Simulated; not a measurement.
# Te2Pt (P-3m1): phonon-mediated transition temperature, part 2 of 2

Aim: the phonon-mediated transition temperature of Te2Pt (P-3m1) at ambient pressure, over a range of μ*. The cell shown first is a relaxed one, from steps not shown here.

DFT PBE, scalar-relativistic, plane waves, PAW.

So far, highest frequency, solved or plainly interpolated (cm⁻¹): step 2 (electron–phonon run: q 3×3×2, k 6×6×4, scattering 12×12×8) 165.

## (3) Electron–phonon run: q 3×3×2, k 9×9×6, scattering 12×12×8

The next rung changes the k mesh of the density and its response.

File input.yaml:

```yaml
crystal:
  lattice:
    - [4.09171744, 0.0, 0.0]
    - [-2.04585872, 3.5435312481, 0.0]
    - [0.0, 0.0, 5.3534220142]
  atoms:
    - { symbol: Te, position: [0.3333333333, 0.6666666667, 0.2542407917] }
    - { symbol: Te, position: [0.6666666667, 0.3333333333, 0.7457592083] }
    - { symbol: Pt, position: [0.0, 0.0, 0.0] }
kpoints:
  mp_grid: { grid: [9, 9, 6] }
hamiltonian:
  xc: pbe
scf:
  occupations: { method: methfessel_paxton, width: 0.2 }
output:
  eigenvalues: true
phonons:
  method: dfpt
  qmesh: [3, 3, 2]
  temperatures: { t_max: 1000, t_step: 50 }
  qpath:
    path:
      - [[0.0, 0.0, 0.0], [0.5, 0.0, 0.0], [0.33333333, 0.33333333, 0.0], [0.0, 0.0, 0.0], [0.0, 0.0, 0.5], [0.5, 0.0, 0.5], [0.33333333, 0.33333333, 0.5], [0.0, 0.0, 0.5]]
      - [[0.5, 0.0, 0.5], [0.5, 0.0, 0.0]]
      - [[0.33333333, 0.33333333, 0.5], [0.33333333, 0.33333333, 0.0]]
    npoints: 10
  electrical_resistivity:
    mesh: [12, 12, 8]
    temperatures: [20.0, 50.0, 77.0, 100.0, 150.0, 200.0, 300.0, 400.0, 600.0, 800.0]
  superconductivity: { mesh: [12, 12, 8] }
```

The mesh is denser.

On the command line:

```bash
dft run input.yaml --threads 4 --pin off --max-ram 10240MiB --backend cpu --events-out ev --progress --plain --runs-dir out
```

Numbers of over 12 decimals in the logs are rounded to 6 here.

Log:

```text
[...]
Crystal: 3 atoms, lattice volume = 77.620 Å³
Basis set: ecut = 420 eV, 1553 PW (Γ), exchange–correlation on 60×60×72 points (8 copies of the dense FFT grid, shifted against one another)
Bands: 30, of which v1, the nominal top of the filled ones, is band 25 counted from 1 (24 counted from 0)
Symmetry: 12 space group operations
k-points: 62 of 486
[...]
SCF iter   1: F=—  HF=-26484.100434 eV  |F-HF|=—  |Δ(HF+E_count)|=         —  Δρ=2.32e-3  dr2=4.06e-3  ethr=1.77e-3  ⟨swp⟩=5.9  Hψ=7671  notcnv=0
[...]
SCF iter   8: F=-26484.100535 eV  HF=-26484.100535 eV  |F-HF|=1.09e-11  |Δ(HF+E_count)|=  3.64e-12  S|Δr|=    0.00e0  Δρ=9.67e-8  dr2=7.30e-12  ethr=1.00e-12  ⟨swp⟩=6.9  Hψ=10647  notcnv=0
SCF 1 converged in 8 iterations: F = -26484.100535 eV  dr2 = 7.30e-12
[...]
SCF iter   5: F=-26484.100535 eV  HF=-26484.100535 eV  |F-HF|=1.46e-11  |Δ(HF+E_count)|=  1.09e-11  S|Δr|=    0.00e0  Δρ=2.23e-8  dr2=6.46e-13  ethr=1.00e-12  ⟨swp⟩=2.9  Hψ=5520  notcnv=0
SCF 2 converged in 5 iterations: F = -26484.100535 eV  dr2 = 6.46e-13
[...]
NSCF: frozen V_eff on 62 k-points
[...]
SCF iter   1: F=—  HF=-26484.100434 eV  |F-HF|=—  |Δ(HF+E_count)|=         —  Δρ=2.32e-3  dr2=4.06e-3  ethr=1.77e-3  ⟨swp⟩=5.9  Hψ=7671  notcnv=0
[...]
SCF iter   8: F=-26484.100535 eV  HF=-26484.100535 eV  |F-HF|=3.64e-12  |Δ(HF+E_count)|=  3.64e-12  S|Δr|=    0.00e0  Δρ=9.68e-8  dr2=7.34e-12  ethr=1.00e-12  ⟨swp⟩=2.0  Hψ=6218  notcnv=0
SCF 3 converged in 8 iterations: F = -26484.100535 eV  dr2 = 7.34e-12
[...]
SCF converged after 8 iterations
[...]
Free energy (F): -26484.100535 eV
[...]
Internal energy: -26484.099591 eV  (E = F + TS)
E sigma→0 (E₀):  -26484.100299 eV
Entropy (-TS):   -0.000944 eV (-0.315 meV/atom)
Fermi energy:    12.716857 eV
[...]
--- Band table (eV; the first three rows and the last of 62) ---
  k-point 0: bands = [... 21 lower, 10.1662, 12.2274, 12.2274, 13.7692, 13.7692, 14.0259, 15.6051, 16.6585, ... 1 higher]
  k-point 1: bands = [... 21 lower, 10.1943, 12.0485, 12.0485, 13.3177, 14.0341, 14.0341, 15.8200, 17.1722, ... 1 higher]
  k-point 2: bands = [... 21 lower, 10.3037, 11.7692, 11.7692, 12.0580, 14.5300, 14.5300, 16.4012, 17.9086, ... 1 higher]
  k-point 61: bands = [... 21 lower, 8.9306, 9.3908, 10.1794, 10.1794, 14.9401, 14.9401, 18.2309, 19.2525, ... 1 higher]
[...]
ASR residual: 4.180e-5 → 0.000e0 eV/Å²; symmetrization residual: 1.261e-7 eV/Å²
  ASR residual per site (eV/Å²): 1.86e-5 1.86e-5 4.18e-5
  Γ frequencies (cm⁻¹): 0.00 0.00 0.00 103.61 103.61 145.65 156.84 161.47 161.47
--- Phonons (arbitrary-q DFPT): 6 irreducible q on the 3×3×2 mesh ---
[...]
interpolated dispersion: 93 rows × 9 modes
[...]
--- Electrical resistivity: potentials and phonons of a 3×3×2 supercell ---
[...]
at the Fermi level of each mesh (of a tensor a third of its trace):
[...]
12×12×8                     0.6296              4.2276    0.3411    0.3602          11.041
          6×6×4                     0.4551              4.0323    0.2565    0.2750          10.741
  resistivity on the deck's mesh, µΩ·cm:
[...]
20.00     1.4924e-1              no     1.4751e-1     1.4751e-1     1.5269e-1       2.2390e-1         1.5699e-1
     50.00      1.9063e0              no      1.8743e0      1.8743e0      1.9703e0        2.2063e0          1.8857e0
     77.00      4.3447e0              no      4.2446e0      4.2446e0      4.5448e0        4.6518e0          4.2484e0
    100.00      6.4490e0              no      6.2844e0      6.2844e0      6.7781e0        6.7410e0          6.2859e0
    150.00      1.0778e1              no      1.0481e1      1.0481e1      1.1372e1        1.1119e1          1.0484e1
    200.00      1.4869e1              no      1.4448e1      1.4448e1      1.5712e1        1.5343e1          1.4456e1
    300.00      2.2700e1              no      2.2025e1      2.2025e1      2.4049e1        2.3591e1          2.2067e1
    400.00      3.0255e1              no      2.9297e1      2.9297e1      3.2170e1        3.1733e1          2.9423e1
    600.00      4.4715e1              no      4.3060e1      4.3060e1      4.8025e1        4.7831e1          4.3527e1
    800.00      5.8226e1              no      5.5683e1      5.5683e1      6.3312e1        6.3572e1          5.6747e1
[...]
vibrations of 18 cells: unjudged by the run; compare a larger repeat
[...]
--- Superconductivity: potentials and phonons of a 3×3×2 supercell ---
           mesh         λ    ħω_log (meV)  μ* declared at (meV)
        12×12×8    0.3411          11.041               13.013
          6×6×4    0.2565          10.741               12.950
  λ by the species' shares of the modes' patterns: Te 0.2371, Pt 0.1039
[...]
0.08      0.353         0.357         0.319         0.320         0.357         0.358          0.358
      0.10      0.188         0.190         0.165         0.165         0.193         0.193          0.193
      0.12      0.086         0.087    none_found    none_found    none_found    none_found     none_found
      0.13      0.054         0.054    none_found    none_found    none_found    none_found     none_found
      0.14      0.031         0.032    none_found    none_found    none_found    none_found     none_found
      0.16      0.008         0.008    none_found    none_found    none_found    none_found     none_found
      0.20      0.000         0.000    none_found    none_found    none_found    none_found     none_found
  none_found: no transition down to 0.1 K
[...]
vibrations of 18 cells: unjudged by the run; compare a larger repeat
[...]
```

Wall time 7.2 min (4 threads of Intel Xeon 6975P-C (Granite Rapids), shared host); peak memory 4.4 GiB; 28 min of CPU time.

This step gave:

```
zero point energy                                 : 0.06426 eV/cell
highest frequency, solved or plainly interpolated : 166.8 cm⁻¹
Debye temperature (second moment)                 : 226 K
resistivity at 300 K                              : 22.7 μΩ cm, mean of the axes
coupling constant λ                               : 0.3411
density of states at the Fermi level              : 0.6296 states/eV a spin and cell
log mean phonon energy ħω_log                     : 11.04 meV
transport coupling constant λ_tr                  : 0.3636, 0.3636, 0.3535 (xx, yy, zz)
Drude plasma energy                               : 4.296, 4.296, 4.087 eV (xx, yy, zz)
resistivity times mean free path                  : 18.94, 18.94, 20.42 × 10⁻¹⁶ Ω m² (xx, yy, zz)
second-moment phonon energy ħω₂                   : 13.01 meV
```

An empty cell: under 1 mK by a formula, or no transition down to the floor of the Eliashberg search. Transition temperatures:

```
  μ*  McMillan Tc (K)  Allen–Dynes Tc (K)  isotropic Fermi-surface Tc (K)  isotropic full bandwidth Tc (K)  anisotropic Fermi-surface Tc (K)  anisotropic full bandwidth Tc (K)  anisotropic narrow window Tc (K)
0.08            0.353               0.357                           0.319                             0.32                             0.357                              0.358                             0.358
 0.1            0.188                0.19                           0.165                            0.165                             0.193                              0.193                             0.193
0.12           0.0857              0.0867                               -                                -                                 -                                  -                                 -
0.13           0.0536              0.0541                               -                                -                                 -                                  -                                 -
0.14           0.0313              0.0316                               -                                -                                 -                                  -                                 -
0.16          0.00821             0.00829                               -                                -                                 -                                  -                                 -
 0.2                -                   -                               -                                -                                 -                                  -                                 -
```

Eliashberg function α²F against phonon energy; read off at these points:

```
phonon energy (meV)     α²F  α²F tr
               0.08       0       0
               0.56       0       0
               1.20  3.0e-4  3.0e-4
               1.69  0.0016  0.0017
               2.33  0.0037  0.0037
               2.81  0.0059  0.0061
               3.45  0.0109  0.0118
               3.93   0.019  0.0218
               4.41  0.0331  0.0397
               5.05  0.0349  0.0413
               5.54  0.0386  0.0439
               6.18  0.0435  0.0477
               6.66  0.0488  0.0526
               7.30  0.0614  0.0649
               7.78  0.0768   0.079
               8.26     0.1   0.103
               8.90   0.106   0.111
               9.39  0.0731  0.0727
              10.03  0.0741  0.0691
              10.51  0.0804  0.0739
              11.15  0.0988  0.0925
              11.63   0.114   0.122
              11.95   0.239   0.278
              12.27   0.175   0.194
              12.76   0.177   0.155
              13.24   0.316   0.291
              13.40   0.427   0.411
              13.88   0.280   0.288
              14.36   0.181   0.201
              15.00   0.221   0.215
              15.48  0.0477  0.0467
              16.12       0       0
              16.61       0       0
              17.09  0.0029  0.0034
              17.57   0.376   0.418
              17.73   0.282   0.313
              18.21   0.206   0.233
              18.53    0.43    0.49
              18.85   0.218   0.239
              19.33   0.177   0.197
              19.82   0.291   0.345
              19.98   0.214   0.276
              20.46  0.0174  0.0306
```

Table of Eliashberg function α²F by phonon energy; read off at these points:

```
phonon energy (meV)     α²F      Te      Pt
               0.08       0       0       0
               0.56       0       0       0
               1.20  3.0e-4  2.0e-4  1.0e-4
               1.69  0.0016  9.0e-4  7.0e-4
               2.33  0.0037  0.0021  0.0016
               2.81  0.0059  0.0034  0.0025
               3.45  0.0109  0.0062  0.0047
               3.93   0.019  0.0108  0.0082
               4.41  0.0331  0.0189  0.0142
               5.05  0.0349  0.0199   0.015
               5.54  0.0386   0.022  0.0166
               6.18  0.0435  0.0247  0.0188
               6.66  0.0488  0.0276  0.0212
               7.30  0.0614  0.0343  0.0271
               7.78  0.0768  0.0423  0.0346
               8.26     0.1   0.054  0.0459
               8.90   0.106   0.056  0.0504
               9.39  0.0731  0.0397  0.0334
              10.03  0.0741  0.0424  0.0316
              10.51  0.0804  0.0483  0.0321
              11.15  0.0988  0.0643  0.0345
              11.63   0.114  0.0852  0.0284
              11.95   0.239   0.202  0.0377
              12.27   0.175   0.150  0.0248
              12.76   0.177   0.160  0.0174
              13.24   0.316   0.282  0.0334
              13.40   0.427   0.377  0.0496
              13.88   0.280   0.243  0.0365
              14.36   0.181   0.152  0.0283
              15.00   0.221   0.201    0.02
              15.48  0.0477  0.0436   0.004
              16.12       0       0       0
              16.61       0       0       0
              17.09  0.0029  0.0022  7.0e-4
              17.57   0.376   0.326  0.0499
              17.73   0.282   0.252  0.0304
              18.21   0.206   0.116  0.0902
              18.53    0.43   0.224   0.206
              18.85   0.218   0.122  0.0961
              19.33   0.177  0.0977  0.0789
              19.82   0.291   0.145   0.146
              19.98   0.214   0.106   0.108
              20.46  0.0174   0.008  0.0093
```

Anisotropic full-bandwidth solution, weighted at the Fermi level. Gaps:

```
mu*   T (K)  mean gap (meV)  5 % (meV)  95 % (meV)  mean Z
0.1  0.0483          0.0281     0.0204      0.0365    1.34
0.1  0.0966          0.0268     0.0194      0.0348    1.34
0.1   0.145          0.0215     0.0156       0.028    1.34
0.1   0.174          0.0145     0.0105      0.0189    1.34
```

Table of share of the Fermi-level states by lambda of a state:

```
lambda of a state  share of the Fermi-level states
            0.239                           1.0e-4
            0.251                           0.0379
            0.262                           0.0025
            0.274                           0.0556
            0.285                           0.0529
            0.297                           0.0555
            0.308                           0.0042
            0.319                            0.131
            0.331                            0.152
            0.342                           0.0605
            0.354                           0.0961
            0.365                            0.155
            0.377                           0.0507
            0.388                           0.0325
            0.399                           0.0239
            0.411                           0.0058
            0.422                           0.0367
            0.434                           0.0459
            0.445                           4.0e-4
            0.457                                0
            0.468                           0.0011
            0.480                                0
            0.491                                0
            0.502                                0
```

Against step 2 (now k-mesh 9×9×6), the highest frequency, solved or plainly interpolated goes from 165 to 167 cm⁻¹, the free energy moves by -0.3 meV an atom and the coupling constant λ goes from 0.347 to 0.341.

## (4) Results

| Property | Result |
| --- | --- |
| meshes | q 3×3×2, k 9×9×6, scattering 12×12×8 |
| coupling constant λ | 0.341 |
| log mean phonon energy ħω_log | 11.0 meV |
| Allen–Dynes Tc at μ* = 0.1 | 0.19 K |
| Allen–Dynes Tc at μ* = 0.13 | 0.0541 K |
| anisotropic Eliashberg Tc at μ* = 0.1 | 0.193 K |

What this shows: In the last run (PBE, q 3×3×2, k 9×9×6, scattering 12×12×8), with λ = 0.34 and ħω_log = 11.0 meV, Tc at μ* = 0.13 is 0.054 K by McMillan's formula and 0.054 K by Allen and Dynes's. Raising μ* from 0.10 to 0.16 lowers the Allen–Dynes value from 0.19 to 0.0083 K. By the run's own test λ is not converged in the fine mesh: it moves by 25 % between the two finest. The run's transport test calls it not converged in the mesh; ρ(300 K) moves by 45 % in the component that moves most. Over the runs, λ takes the values 0.347 and 0.341, in the order shown. No spin–orbit coupling, which matters for Pt. μ* is a typed number, phonons are harmonic, and spin fluctuations are left out; at μ* = 0.13 McMillan's formula turns 1 % in λ into about 11 % in Tc.

[Logs are printed without paths, hosts, clocks, repeated set-up lines and the standing remarks that a program may print on its own settings, such as how far it seeks lower states.]

[Hosts, paths, dates, database ids (printed as entryN), source tags and the programs' standing remarks are cut or masked in the printed files.]
